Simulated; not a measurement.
## Screening in PbI2 (P-3m1)

How strongly does PbI2 (P-3m1) screen? Routes: perturbation theory, a sum over states and the RPA step of G0W0.

Main program and level: unnamed code; linear response on PBE, plane waves, PAW.

**1. The starting structure**

The structure is trigonal, space group P-3m1 (No. 164). Conventional cell: a = 4.555 Å, b = 4.555 Å, c = 6.977 Å, α = 90.00°, β = 90.00°, γ = 120.00°. Nearest to Pb lie 6 I at 3.21 Å. Nearest to I lie 3 Pb at 3.21 Å. Farther neighbours and most contacts between anions are not listed.

The cell and positions come from the Crystallography Open Database and are kept as given unless a step says otherwise. Spin-orbit coupling is left out unless a step names it. The default PAW set here is soft_2. Its files were made with PBE.

**2. Response to a homogeneous field**

The response to a uniform field gives ε∞, a yardstick for the screening that GW builds on its mesh.

This step: dielectric response by perturbation theory, PBE, plane waves, PAW.

Input file input.yaml:

```yaml
crystal:
  lattice:
    - [4.555, 0.0, 0.0]
    - [-2.2775, 3.9447457142, 0.0]
    - [0.0, 0.0, 6.977]
  atoms:
    - { symbol: Pb, position: [0.0, 0.0, 0.0] }
    - { symbol: I, position: [0.3333333333, 0.6666666667, 0.265] }
    - { symbol: I, position: [0.6666666667, 0.3333333333, 0.735] }
kpoints:
  mp_grid: { grid: [6, 6, 4] }
hamiltonian:
  xc: pbe
scf:
  occupations: { method: fixed }
dielectric: {}
```

Started as:

```sh
$ dft run input.yaml --threads 3 --pin off --max-ram 92160MiB --backend cuda --events-out ev --progress --plain --runs-dir out --devices 1 --max-vram 13GiB  # rebuilt from the run's record
```

Numbers of over 12 decimals in the logs are rounded to 6 here.

What it wrote:

```text
GPUs: using 1 of 1 available (devices: 1).
Engine: dft, x86_64-unknown-linux-gnu
Pseudopotentials: kind: paw
Pseudopotential: Pb, paw, valence charge 14, recommended cutoff 420 eV (normal), Pb.paw
Pseudopotential: I, paw, valence charge 17, recommended cutoff 420 eV (normal), I.paw
Functional definition: PBE
  parameter kappa = 0.804
  parameter beta = 0.066725
  exchange = pbe_x(kappa = kappa, mu = beta*pi^2/3)
  correlation = pbe_c(beta = beta)
device memory: the entry about to start is reckoned to put 2.4 GiB on a device that reports 39.3 GiB free (of which the cap on the GPU budget leaves the run 13.0 GiB)
GPU FFT provider: cuFFT
GPU libraries: cuBLAS 13.8.2, cuFFT 12.4.0, cuSOLVER 12.3.4
Crystal: 3 atoms, lattice volume = 125.365 Å³
Basis set: ecut = 420 eV, 2453 PW (Γ), exchange–correlation on 64×64×96 points (8 copies of the dense FFT grid, shifted against one another)
Bands: 29, of which v1, the nominal top of the filled ones, is band 24 counted from 1 (23 counted from 0)
Symmetry: 12 space group operations
k-points: 47 of 144 (irreducible under 2 space group operations, time reversal used)
Non-local potential: Pb, projectors of the file, l = 0: 2, l = 1: 2, l = 2: 2, l = 3: 2
Non-local potential: I, projectors of the file, l = 0: 2, l = 1: 2, l = 2: 2, l = 3: 2
PAW form: soft (Blöchl's): semilocal exchange-correlation on the pseudo side does not see the compensation charge
PAW one-centre angular grid: Pb, 590 points (default); XC on 64 Gauss nodes
PAW one-centre angular grid: I, 590 points (default); XC on 64 Gauss nodes
Initial density: superposition of atomic densities (neutral atoms: chi_scale 0, normalization atom), corrected by the library's trained network
Initial wavefunctions: pseudopotential atomic-orbital guess
GPU buffer pool allocated for 49152 grid points (all kernels)
GPU transforms: local potential and band sums: pruned to the plane-wave sphere, on 32×32×48
Functional: x = pbe(κ = 0.804, μ = 0.219515), c = pbe(β = 0.066725)
SCF iter   1: F=—  HF=-26934.181427 eV  |F-HF|=—  |Δ(HF+E_count)|=         —  Δρ=5.91e-4  dr2=2.71e-4  ethr=1.77e-3  ⟨swp⟩=5.0  Hψ=5359  notcnv=0  defer=125
preconditioner: auto → Resta (q_TF=auto, 2.325 Å⁻¹)  ε∞=2.7  [insulator: Δε(μ)=2.218 eV  Ē_g=13.445 eV  n_scr=22 (ndim 8)  ℏωp=17.5 eV  f_vac=0.121  ε∞_Penn≈2.7]
SCF iter   2: F=—  HF=-26934.180979 eV  |F-HF|=—  |Δ(HF+E_count)|=   4.48e-4  Δρ=3.71e-4  dr2=1.54e-4  ethr=5.65e-7  ⟨swp⟩=3.0  Hψ=3515  notcnv=0  defer=136
SCF iter   3: F=—  HF=-26934.181088 eV  |F-HF|=—  |Δ(HF+E_count)|=   1.09e-4  Δρ=2.23e-4  dr2=3.70e-5  ethr=3.21e-7  ⟨swp⟩=3.0  Hψ=2443  notcnv=0  defer=126
SCF iter   4: F=—  HF=-26934.181104 eV  |F-HF|=—  |Δ(HF+E_count)|=   1.59e-5  Δρ=5.26e-5  dr2=2.48e-6  ethr=7.71e-8  ⟨swp⟩=2.0  Hψ=2485  notcnv=0  defer=126
SCF iter   5: F=—  HF=-26934.181340 eV  |F-HF|=—  |Δ(HF+E_count)|=   2.36e-4  Δρ=3.11e-5  dr2=1.14e-6  ethr=5.17e-9  ⟨swp⟩=3.0  Hψ=2444  notcnv=0  defer=109
SCF iter   6: F=—  HF=-26934.181339 eV  |F-HF|=—  |Δ(HF+E_count)|=   2.76e-7  Δρ=9.10e-6  dr2=6.98e-8  ethr=2.37e-9  ⟨swp⟩=2.0  Hψ=2444  notcnv=0  defer=109
SCF iter   7: F=—  HF=-26934.181339 eV  |F-HF|=—  |Δ(HF+E_count)|=   2.06e-8  Δρ=9.71e-7  dr2=1.04e-9  ethr=1.45e-10  ⟨swp⟩=2.0  Hψ=2444  notcnv=0  defer=109
SCF iter   8: F=—  HF=-26934.181339 eV  |F-HF|=—  |Δ(HF+E_count)|=   4.06e-9  Δρ=3.42e-7  dr2=1.59e-10  ethr=2.16e-12  ⟨swp⟩=2.0  Hψ=2444  notcnv=0  defer=109
SCF iter   9: F=-26934.181339 eV  HF=-26934.181339 eV  |F-HF|=3.64e-11  |Δ(HF+E_count)|=  1.42e-10  Δρ=1.74e-7  dr2=3.15e-11  ethr=1.00e-12  ⟨swp⟩=11.6  Hψ=6351  notcnv=0
SCF 1 converged in 9 iterations: F = -26934.181339 eV  dr2 = 3.15e-11
  greatest PAW one-centre occupation: 0.999 electrons in one spin orbital (limit 2), on the I atom at site 2 (counted from 0), in its partial waves of l = 2
the response reads at least the filled bands of the reference SCF and the lowest empty band at each k-point, and that SCF's band table does not vouch for those bands. The notice of the band table in this run's record says why
device memory: the entry about to start is reckoned to put 0.1 GiB (of the 0.2 GiB reckoned in all, the device holds 0.1 GiB already) on a device that reports 39.2 GiB free (of which the cap on the GPU budget leaves the run 13.0 GiB)
device memory: the entry about to start is reckoned to put 1.6 GiB (of the 1.7 GiB reckoned in all, the device holds 0.1 GiB already) on a device that reports 39.2 GiB free (of which the cap on the GPU budget leaves the run 12.9 GiB)
DFPT response loops at Γ: preconditioner auto → Resta (q_TF=auto, 2.325 Å⁻¹)  ε∞=5.2 (no band partly filled); β = 1.00, the filter's whole step (`scf.mixing.beta` (0.50) is not read by the response loops at its default; to damp them type it under 1.00, their step now; it binds the ground state too); Broyden in place of MSR1
── the response to a field inside a basis, on 6×6×4 k-points: an SCF that follows is theirs, and a resumed run solves both again ──
device memory: the entry about to start is reckoned to put 0.3 GiB on a device that reports 38.5 GiB free (of which the cap on the GPU budget leaves the run 12.9 GiB)
GPU FFT provider: cuFFT
GPU libraries: cuBLAS 13.8.2, cuFFT 12.4.0, cuSOLVER 12.3.4
Bands: 25, of which v1, the nominal top of the filled ones, is band 24 counted from 1 (23 counted from 0)
k-points: 42 of 144 (irreducible under 4 space group operations)
Initial density: handed on by an earlier stage of this run
Initial wavefunctions: pseudopotential atomic-orbital guess (no wavefunctions were taken with the density)
GPU buffer pool allocated for 49152 grid points (all kernels)
GPU transforms: band sums: pruned to the plane-wave sphere, on 32×32×48
Eigensolver: Dense (42 Hₖ)
SCF iter   1: F=—  HF=-26934.171743 eV  |F-HF|=—  |Δ(HF+E_count)|=         —  Δρ=6.24e-5  dr2=1.71e-6  ethr=1.00e-1
preconditioner: auto → Resta (q_TF=auto, 2.325 Å⁻¹)  ε∞=3.2  [insulator: Δε(μ)=2.515 eV  Ē_g=11.784 eV  n_scr=22 (ndim 8)  ℏωp=17.5 eV  f_vac=0.121  ε∞_Penn≈3.2]
SCF iter   2: F=—  HF=-26934.171746 eV  |F-HF|=—  |Δ(HF+E_count)|=   3.10e-6  Δρ=3.32e-5  dr2=4.54e-7  ethr=3.56e-9
SCF iter   3: F=-26934.171748 eV  HF=-26934.171748 eV  |F-HF|=2.45e-8  |Δ(HF+E_count)|=   1.38e-6  Δρ=4.48e-6  dr2=3.20e-8  ethr=9.46e-10
SCF 1 converged in 3 iterations: F = -26934.171748 eV  dr2 = 3.20e-8
  greatest PAW one-centre occupation: 0.999 electrons in one spin orbital (limit 2), on the I atom at site 1 (counted from 0), in its partial waves of l = 2
device memory: the entry about to start is reckoned to put 0.1 GiB (of the 0.2 GiB reckoned in all, the device holds 0.1 GiB already) on a device that reports 38.4 GiB free (of which the cap on the GPU budget leaves the run 12.9 GiB)
device memory: the entry about to start is reckoned to put 2.0 GiB on a device that reports 38.3 GiB free (of which the cap on the GPU budget leaves the run 12.8 GiB)
DFPT response loops at Γ: preconditioner auto → Resta (q_TF=auto, 2.325 Å⁻¹)  ε∞=4.9 (no band partly filled); β = 1.00, the filter's whole step (`scf.mixing.beta` (0.50) is not read by the response loops at its default; to damp them type it under 1.00, their step now; it binds the ground state too); Broyden in place of MSR1
SCF converged after 9 iterations
Free energy (F): -26934.181339 eV
Harris-Foulkes:  -26934.181339 eV  (|F-HF|=3.64e-11)
Internal energy: -26934.181339 eV  (E = F + TS)
E sigma→0 (E₀):  -26934.181339 eV
Fermi energy:    5.162560 eV
--- Per-component energies (eV) ---
  E_band       = -870.791440
  E_kinetic    = 664.331099
  E_local      = -5494.361284  (includes V_loc(G=0)·N_el)
  E_nonlocal   = 168.040381
  E_hartree    = 2671.607891
  E_xc         = -477.278407
  E_vxc        = -389.779154  (∫ρ·V_xc dr)
  E_paw        = -20034.835664  (= ΣΔE_a)
  E_vpaw       = -1162.238658  (= ΣTr[D̂ρ^β])
  E_aug_tail   = 0.000029  (compensation charges beyond the density's cutoff)
  E_ewald      = -4431.685384
  E_smearing   = -0.000000  (= −TS)
  E_closure    = -0.000000  (closes the sum)
  Σ components = -26934.181339   (vs F -26934.181339, Δ=0.00e0)
--- Band table (eV; the first three rows and the last of 47) ---
  k-point 0: bands = [... 20 lower, 4.1314, 4.2225, 4.2225, 4.4456, 7.6208, 8.5174, 8.5174, 11.5696, ... 1 higher]
  k-point 1: bands = [... 20 lower, 4.0422, 4.3331, 4.3331, 4.8959, 7.5014, 8.4220, 8.4220, 11.6839, ... 1 higher]
  k-point 2: bands = [... 20 lower, 3.9965, 4.4008, 4.4008, 5.1626, 7.3783, 8.3307, 8.3307, 11.5786, ... 1 higher]
  k-point 46: bands = [... 20 lower, 3.0139, 3.7651, 4.2791, 4.8552, 8.4529, 9.0744, 9.3371, 10.9181, ... 1 higher]
--- Dielectric response (ions clamped): 3 representative field directions + reference, inside a basis on a mesh of 144 k-points (Σ response iterations 18) ---
  ε∞ (high-frequency dielectric tensor):
        6.715822    -0.000000    -0.000000
       -0.000000     6.715822    -0.000000
       -0.000000    -0.000000     4.981526
  Born effective charges Z* (e; rows j = field, columns β = displacement):
    site 0:
         4.08580   -0.00000    0.00000
        -0.00000    4.08580    0.00000
         0.00000   -0.00000    1.80849
    site 1:
        -2.04290    0.00000   -0.00000
         0.00000   -2.04290   -0.00000
         0.00000    0.00000   -0.90424
    site 2:
        -2.04290    0.00000   -0.00000
         0.00000   -2.04290   -0.00000
        -0.00000    0.00000   -0.90424
  Z* charge neutrality: 7.580e-3 e pre-enforcement
  solved inside a basis spanned on kpoints, on 6×6×4 k-points, its susceptibility summed on 12×12×6: ε∞ is read to err by 2.2e-2, Z* by 2.7e-2 e (field_mesh: kpoints solves on kpoints); Z* is corrected for what the basis lacks
```

Elapsed: 38 s, on 1 × NVIDIA H100 80GB HBM3 (shared by 6 runs) with 3 threads of AMD EPYC 7R13 (Zen 3), shared host; peak memory 1.7 GiB; 87 s of CPU time.

In the SCF lines HF is the Harris–Foulkes energy and dr2 the Hartree energy of the density residual, in eV; the loop may stop once dr2 is under the threshold and the program's other checks hold. Hψ counts applications of the Hamiltonian.

This step gave:

| Item | Value |
| --- | --- |
| stated error of ε∞ | 0.022 |

One over ε∞ averages 0.17, under the quarter of exact exchange in PBE0, which by this rule of thumb may open the gap too far.

High-frequency dielectric tensor:

```
6.72 0.00 0.00
0.00 6.72 0.00
0.00 0.00 4.98
```

Born effective charge (e), principal values of the symmetric part by kind of site:

```
atom  atoms with these values    low  middle   high   mean
 Pb1                        1   1.81    4.09   4.09   3.33
  I2                        2  -2.04   -2.04  -0.90  -1.66
```

In full for I2:

```
-2.04  0.00  0.00
 0.00 -2.04  0.00
 0.00  0.00 -0.90
```

**3. Independent-particle spectrum**

The independent-particle spectrum shows where the oscillator strength lies, before excitons and local fields.

This step: independent-particle optics on PBE, plane waves, PAW.

input.yaml: that of step 2 with these lines changed.

```diff
@@ -15,2 +15,4 @@
   occupations: { method: fixed }
-dielectric: {}
+  n_extra_bands: 85
+output:
+  optics: { e_range: [0, 25], de: 0.1, sigma: 0.2 }
```

What it wrote:

```text
[...]
GPUs: using 1 of 1 available (devices: 1).
[...]
GPU FFT provider: cuFFT
GPU libraries: cuBLAS 13.8.2, cuFFT 12.4.0, cuSOLVER 12.3.4
Crystal: 3 atoms, lattice volume = 125.365 Å³
Basis set: ecut = 420 eV, 2453 PW (Γ)
Bands: 109, of which v1, the nominal top of the filled ones, is band 24 counted from 1 (23 counted from 0)
[... 1 set-up line as in the run before ...]
[...]
k-points: 24 of 144
[...]
GPU buffer pool allocated for 49152 grid points (all kernels)
[...]
SCF iter   1: F=—  HF=-26934.181171 eV  |F-HF|=—  |Δ(HF+E_count)|=         —  Δρ=6.30e-4  dr2=8.52e-4  ethr=1.77e-3  ⟨swp⟩=4.9  Hψ=8953  notcnv=0  defer=1985
[...]
SCF iter  11: F=-26934.181350 eV  HF=-26934.181350 eV  |F-HF|=7.28e-12  |Δ(HF+E_count)|=  8.00e-11  Δρ=7.17e-9  dr2=1.54e-13  ethr=1.00e-12  ⟨swp⟩=2.0  Hψ=3288  notcnv=0
SCF 1 converged in 11 iterations: F = -26934.181350 eV  dr2 = 1.54e-13
[...]
Optics k sum: 0 of 24 k-points
Optics k sum: 2 of 24 k-points
[...]
Optics k sum: 24 of 24 k-points
[...]
SCF converged after 11 iterations
Free energy (F): -26934.181350 eV
[...]
Internal energy: -26934.181350 eV  (E = F + TS)
E sigma→0 (E₀):  -26934.181350 eV
Fermi energy:    5.162561 eV
[...]
--- Band table (eV; the first three rows and the last of 24) ---
  k-point 0: bands = [... 20 lower, 4.1314, 4.2225, 4.2225, 4.4456, 7.6208, 8.5174, 8.5174, 11.5697, ... 81 higher]
  k-point 1: bands = [... 20 lower, 4.0422, 4.3331, 4.3331, 4.8959, 7.5014, 8.4220, 8.4220, 11.6840, ... 81 higher]
  k-point 2: bands = [... 20 lower, 3.9965, 4.4008, 4.4008, 5.1626, 7.3783, 8.3307, 8.3307, 11.5786, ... 81 higher]
  k-point 23: bands = [... 20 lower, 2.4819, 4.3862, 4.3862, 5.0775, 8.5341, 8.5341, 9.3304, 12.2156, ... 81 higher]
```

Elapsed: 2.2 min, on 1 × NVIDIA H100 80GB HBM3 (shared by 6 runs) with 3 threads; peak memory 1.7 GiB.

This step gave:

```yaml
eps_infinity_without_local_fields_xx_yy_zz: 7.331, 7.331, 6.947
electrons_in_the_f_sum_xx_yy_zz: 47.31, 47.31, 47.34
bands_in_the_explicit_sum_the_static_value_is_completed_to_all_bands: 109
```

The sum gives ε∞ = 7.33 and 6.95 without local fields.

The ε₂ has structure finer than the step of the table below, so its rows give means over 1 eV, whole bins alone (the curve runs from 0 to 25 eV). Peaks (eV: height): xx=yy 4.1: 18.5, 7.6: 5.77; zz 4.3: 20.9, 7.7: 4.82.

Independent particles, no local fields, Gaussian width 0.2 eV. The ε₂ by photon energy; means over each step:

```csv
photon energy (eV),xx=yy,zz
1,0,0
2,0.0171,0.0970
3,5.06,2.94
4,17.6,15.8
5,6.72,9.80
6,2.09,1.73
7,2.57,1.20
8,4.17,4.51
9,2.72,3.50
10,2.35,2.90
11,2.21,2.01
12,1.23,1.15
13,0.660,0.631
14,0.542,0.502
15,0.613,0.557
16,0.538,0.446
17,0.340,0.308
18,0.265,0.266
19,0.412,0.464
20,0.659,0.628
21,0.193,0.202
22,0.119,0.135
23,0.101,0.110
24,0.130,0.128
```

The loss function has structure finer than the step of the table below, so its rows give means over 0.5 eV, whole bins alone (the curve runs from 0 to 25 eV). Peaks (eV: height): xx=yy 6.40: 0.532, 14.30: 1.85, 16.60: 2.07, 20.60: 2.41; zz 6.60: 1.68, 14.10: 2.11, 16.20: 2.20, 20.70: 2.32.

Independent particles, no local fields, Gaussian width 0.2 eV. The loss function by photon energy; means over each step:

```csv
photon energy (eV),xx=yy,zz
1.5,0,0
2.0,2.7e-5,4.5e-4
2.5,0.00170,0.00509
3.0,0.0113,0.0133
3.5,0.0321,0.0269
4.0,0.0509,0.0391
4.5,0.0657,0.0532
5.0,0.105,0.0727
5.5,0.170,0.103
6.0,0.411,0.203
6.5,0.505,0.950
7.0,0.284,0.274
7.5,0.165,0.146
8.0,0.245,0.203
8.5,0.329,0.223
9.0,0.356,0.297
9.5,0.418,0.317
10.0,0.421,0.326
10.5,0.411,0.335
11.0,0.399,0.367
11.5,0.422,0.454
12.0,0.510,0.472
12.5,0.724,0.716
13.0,1.14,1.12
13.5,1.57,1.52
14.0,1.84,2.01
14.5,1.76,1.78
15.0,1.44,1.73
15.5,1.33,1.75
16.0,1.92,2.07
16.5,2.06,2.00
17.0,1.84,1.62
17.5,1.40,1.14
18.0,0.971,0.840
18.5,0.650,0.584
19.0,0.542,0.562
19.5,0.731,0.818
20.0,1.16,1.18
20.5,2.22,2.07
21.0,1.45,1.38
21.5,0.628,0.641
22.0,0.428,0.473
22.5,0.335,0.362
23.0,0.246,0.261
23.5,0.235,0.259
24.0,0.262,0.253
24.5,0.254,0.248
```

Independent particles, no local fields, Gaussian width 0.2 eV. ε₁ against photon energy:

```csv
photon energy (eV),xx=yy,zz
0,7.31,6.93
1,7.67,7.24
2,9.21,8.59
3,16.3,12.7
4,4.44,12.1
5,-4.43,-6.31
6,-0.872,-2.41
7,1.92,1.81
8,-1.09,1.19
9,-0.489,-0.494
10,-0.146,-0.634
11,-0.724,-1.26
12,-0.967,-1.08
13,-0.385,-0.406
14,-0.00519,-0.0505
15,0.244,0.102
16,0.0740,0.127
17,0.263,0.303
18,0.450,0.493
19,0.747,0.780
20,0.297,0.340
21,0.304,0.317
22,0.516,0.520
23,0.623,0.628
24,0.702,0.700
25,0.737,0.754
```

**4. RPA screening from the G0W0 run**

Now the one-shot GW correction: screening in the RPA, then the self-energy of the levels asked for.

This step: G0W0 on PBE, plane waves, PAW.

input.yaml, the sections that differ from step 3:

```yaml
kpoints:
  mp_grid: { grid: [6, 6, 2] }
scf:
  occupations: { method: fixed }
gw:
  n_empty_bands: 805
  ecut_chi: 200.0
  qp_bands: [v2, c2]
  qp_kpoints: band_edges
  screening: { model: contour_deformation }
# crystal, hamiltonian: as in step 3
# output: removed
```

What it wrote:

```text
GPUs: using 1 of 1 available (devices: 1).
[...]
GPU FFT provider: cuFFT
GPU libraries: cuBLAS 13.8.2, cuFFT 12.4.0, cuSOLVER 12.3.4
Crystal: 3 atoms, lattice volume = 125.365 Å³
Basis set: ecut = 420 eV, 2453 PW (Γ)
Bands: 29, of which v1, the nominal top of the filled ones, is band 24 counted from 1 (23 counted from 0)
[... 1 set-up line as in the run before ...]
[...]
k-points: 14 of 72
[...]
1    26      8.3310    -8.3270    -3.5672   -12.0476  0.7850     8.4847     8.4844  root
[...]
13    23      4.3867   -17.4043     1.7819   -14.6073  0.7476     3.3479     3.3715  root
    13    24      5.0779   -17.3909     1.1292   -15.2883  0.7630     4.0873     4.1046  root
    13    25      8.5345    -8.0406    -3.6389   -11.8026  0.7851     8.6578     8.6575  root
    13    26      8.5345    -8.0406    -3.6389   -11.8026  0.7851     8.6578     8.6575  root
[key lines of the parts left out:]
SCF converged after 6 iterations
Free energy (F): -26934.179902 eV
Fermi energy:    5.163079 eV
```

Wall time 95 s (1 × NVIDIA H100 80GB HBM3 (shared by 6 runs) with 3 threads); peak memory 3 GiB; 2.8 min of CPU time.

Numbers from this step:

```
bands summed                                 : 829
RPA ε∞ on this mesh (eigenvalues)            : 4.655, 6.261, 6.261
plane waves in the screening matrix          : 797
G0W0 gap on the mesh                         : 3.220 eV
k of the valence top                         : 0, 0, -0.5
k of the conduction bottom                   : 0, 0, -0.5
starting gap on the mesh                     : 2.215 eV
least direct G0W0 gap on the computed points : 3.220 eV
```

The gap on the mesh goes from 2.22 eV to 3.22 eV, a correction of +1.00 eV. Between the two edge states, bare exchange in place of the xc potential would open the gap by 5.46 eV, and correlation takes back 4.46 eV.

Mean over the mesh in bins of 0.25 1/Å. Static inverse dielectric function, diagonal against length of q+G:

```csv
length of q+G (Å⁻¹),"static inverse dielectric function, diagonal"
0.27,0.186
0.50,0.255
1.00,0.406
1.24,0.487
1.49,0.562
2.00,0.696
2.27,0.748
2.51,0.785
3.01,0.848
3.26,0.873
3.50,0.895
4.00,0.928
4.25,0.940
4.50,0.950
5.00,0.965
5.25,0.970
5.50,0.975
6.00,0.982
6.25,0.985
6.50,0.987
7.00,0.991
7.19,0.993
```

**5. The values together**

Times are wall times on 1 × NVIDIA H100 80GB HBM3 (shared by 6 runs) with 3 threads of AMD EPYC 7R13 (Zen 3), shared host, good to a factor of about two.

```
                                          method                            mesh  ε∞, low  middle  high  mean     time
perturbation theory (local fields and xc kernel)  6×6×4 (response on 144 points)     4.98    6.72  6.72  6.14     38 s
               sum over states (no local fields)                           6×6×4     6.95    7.33  7.33  7.20  2.2 min
           RPA with local fields, on the GW mesh                           6×6×2     4.66    6.26  6.26  5.73     95 s
```

**6. Outcome**

* perturbation theory (local fields and xc kernel): 4.98, 6.72, 6.72
* sum over states (no local fields): 6.95, 7.33, 7.33
* RPA with local fields, on the GW mesh: 4.66, 6.26, 6.26

In words: Mean Born effective charge: Pb1 3.33, I2 -1.66 e. Distinct peaks of the ε₂ (xx=yy) stand at 4.1 and 7.6 eV; the one at 4.1 eV is strongest. The most distinct maxima of the loss function (xx=yy) lie at 6.4, 14.3, 16.6 and 20.6 eV, the highest at 20.6 eV. The sum without local fields gives 7.20 in the mean against 6.14 by perturbation theory; local fields lower ε∞ and the xc kernel gives part of it back, though the sum also carries the error of its own mesh. The RPA values on the 6×6×2 mesh average 0.93 times those of perturbation theory (means 5.73 and 6.14, which can hide unlike anisotropies). Without the xc kernel RPA should lie a little lower, as the mean does. Ions are clamped, so the lattice part of the static constant is not in these numbers.

[Paths, hosts, dates, memory and timing lines, banners, echoed tables and standing remarks are left out of the program output.]

[Logs are printed without paths, hosts, clocks, repeated set-up lines and the standing remarks that a program may print on its own settings, such as how far it seeks lower states.]

[Runs of the session that timed out or met a known fault of the program may be left out.]

[Cells called generated may have been cut or substituted from an entry of the Crystallography Open Database or the Materials Project.]

[Hosts, paths, dates, database ids (printed as entryN), source tags and the programs' standing remarks are cut or masked in the printed files.]
